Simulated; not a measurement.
CaF2 (Fm-3m): birefringence under uniaxial strain

Cubic CaF2 (Fm-3m) is strained along the cube axis z = [001] with x and y held fixed, and the static electronic response is computed along x and z.

Symmetry: Fm-3m, No. 225, cubic system. Conventional cell: a = 5.462 Å, b = 5.462 Å, c = 5.462 Å, α = 90.00°, β = 90.00°, γ = 90.00°. Ca on site a has 8 F at 2.37 Å as nearest neighbours. Around F on site c lie 4 Ca at 2.37 Å.

Method: PBE, independent particles, k-mesh 8×8×8 with interpolation inside its cells, Gaussian parameter 0.1 eV.

Launch of the response step: `dft run input.yaml --threads 4 --pin off --max-ram 8192MiB --backend cpu --events-out ev --progress --plain --runs-dir out`. The series took 48 s in all, on 4 threads of Arm Neoverse V1, with other jobs on the host.

```
strain along z (%)  ε∞ along x  ε∞ along z  ε_z − ε_x
              -2.0      2.3933      2.3691    -0.0242
              -1.0      2.3817      2.3700    -0.0116
              +0.0      2.3706      2.3706    +0.0000
              +1.0      2.3597      2.3712    +0.0115
              +2.0           ?           ?          ?
              +3.0      2.3387      2.3743    +0.0356
```

To first order the splitting is linear in the strain, ε_z − ε_x = −ε² (p₁₁ − p₁₂) · strain.

Working, on the rows shown:

| x = strain | y = ε_z − ε_x |
| --- | --- |
| -0.02 | -0.0242 |
| -0.01 | -0.0116 |
| 0 | 0 |
| 0.01 | 0.0115 |
| 0.03 | 0.0356 |

Means: x̄ = 0.002, ȳ = 0.00226. Σ(x − x̄)(y − ȳ) = 0.00176, Σ(x − x̄)² = 0.00148. Slope = 0.00176 / 0.00148 = 1.189; intercept = ȳ − slope · x̄ = -0.00011892. The line misses the rows shown by at most 0.00041.

Q: Predict the last column of the withheld row from the fit.

A: At x = 0.02 the line gives y = 0.02367. The run gave +0.0236, so the interpolation is off by 7.0e-05, 0.1 % of the range in the table.

Between the rows on either side of x = 0 the slope is (0.0115 − -0.0116) / (0.01 − (-0.01)) = 1.155. So p₁₁ − p₁₂ = −1.16 / 2.37² = -0.206, and 1 % of strain gives n_z − n_x = +0.0038. These are long-wavelength values at fixed fractional positions; over small gaps they hang strongly on the gap. Excitons are left out and so are local fields; PBE gaps are as a rule too small.

[Logs are printed without paths, hosts, clocks, repeated set-up lines and the standing remarks that a program may print on its own settings, such as how far it seeks lower states.]
